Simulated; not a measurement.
## CsH (Pm-3m): vibrational entropy S against temperature, fitted and tested on a withheld row

System: CsH (Pm-3m), 1 Cs and 1 H in the cell. Cell as run: a = 3.639, b = 3.639, c = 3.639 Å, angles 90.0, 90.0, 90.0°, 2 atoms. From the study “Lattice dynamics of CsH (Pm-3m)”.

Method: DFT LDA, scalar-relativistic, plane waves, PAW. Settings shared by all rows: cutoff 420 eV, 8×8×8 k-mesh, 4×4×4 q-mesh, fixed occupations. Without the field, the optical modes at Γ form one degenerate level at 416 cm⁻¹. With the macroscopic field of the longitudinal modes the top of the zone-centre spectrum lies at 709 cm⁻¹, against 416 cm⁻¹ without it. Spin-orbit coupling is left out, which can matter for the heavy elements here. These are harmonic frequencies at zero temperature: anharmonic shifts, linewidths and thermal expansion are left out.

Harmonic thermodynamic functions per atom, from the density of states. Interpolated from a 4×4×4 q mesh.

Computed values, one withheld:

| temperature (K) | vibrational entropy S (J/mol-atom/K) |
| --- | --- |
| 0 | 0.00 |
| 50 | 7.76 |
| 100 | 15.28 |
| 200 | 25.00 |
| 300 | 32.42 |
| 400 | 38.42 |
| 500 | ? |
| 600 | 47.59 |
| 700 | 51.22 |
| 800 | 54.41 |
| 900 | 57.25 |
| 1000 | 59.81 |

**Question.** Choose a law, fit it, and give the withheld vibrational entropy S (temperature = 500 K).

**Law.** At high temperature the harmonic entropy is S = 3R [ln(T/θ₀) + 1] + b/T², with kθ₀ the geometric mean of ħω, so S − 3R ln T is a straight line in 1/T² (3R = 24.943 J/(mol K), T in K). Only rows from 300 K up are used. In symbols, S − 3R ln T = c0 + c1 (10⁴/T²), with vibrational entropy S in J/mol-atom/K.

**Fit.** Least squares on 7 rows: the means are 0.0371096 for 10⁴/T² and -111.754 for S − 3R ln T; the sums about the means are Sxx = 0.00829651 and Sxy = 0.217416. So c1 = Sxy/Sxx = 26.2057 and c0 = -111.754 − c1 × 0.0371096 = -112.727.

| temperature (K) | 10⁴/T² | S − 3R ln T | computed | fit | computed − fit |
| --- | --- | --- | --- | --- | --- |
| 300 | 0.11111 | -109.8517 | 32.42 | 32.456 | -0.036 |
| 400 | 0.0625 | -111.0275 | 38.42 | 38.358 | 0.062 |
| 600 | 0.027778 | -111.9712 | 47.59 | 47.562 | 0.028 |
| 700 | 0.020408 | -112.1862 | 51.22 | 51.214 | 0.006 |
| 800 | 0.015625 | -112.3269 | 54.41 | 54.419 | -0.009 |
| 900 | 0.012346 | -112.4249 | 57.25 | 57.271 | -0.021 |
| 1000 | 0.01 | -112.4929 | 59.81 | 59.838 | -0.028 |

The intercept is 3R (1 − ln θ₀), so θ₀ = exp(1 − c0/3R) = 249 K, or 173 cm⁻¹.

**Prediction.** At temperature = 500 K, 10⁴/T² = 0.04, the fit gives S − 3R ln T = -111.6788, so the law predicts 43.335 J/mol-atom/K. The computed value is 43.38 J/mol-atom/K, 0.045 above the prediction (0.1 % of it). The row lies between fitted rows, so this is an interpolation.

The run (DFPT phonons, LDA, CsH, 2 atoms, k-mesh 8×8×8, cutoff 420 eV, q-mesh 4×4×4) took 61 s on 4 threads of Arm Neoverse V1, shared host.

[Hosts, paths, dates, database ids (printed as entryN), source tags and the programs' standing remarks are cut or masked in the printed files.]
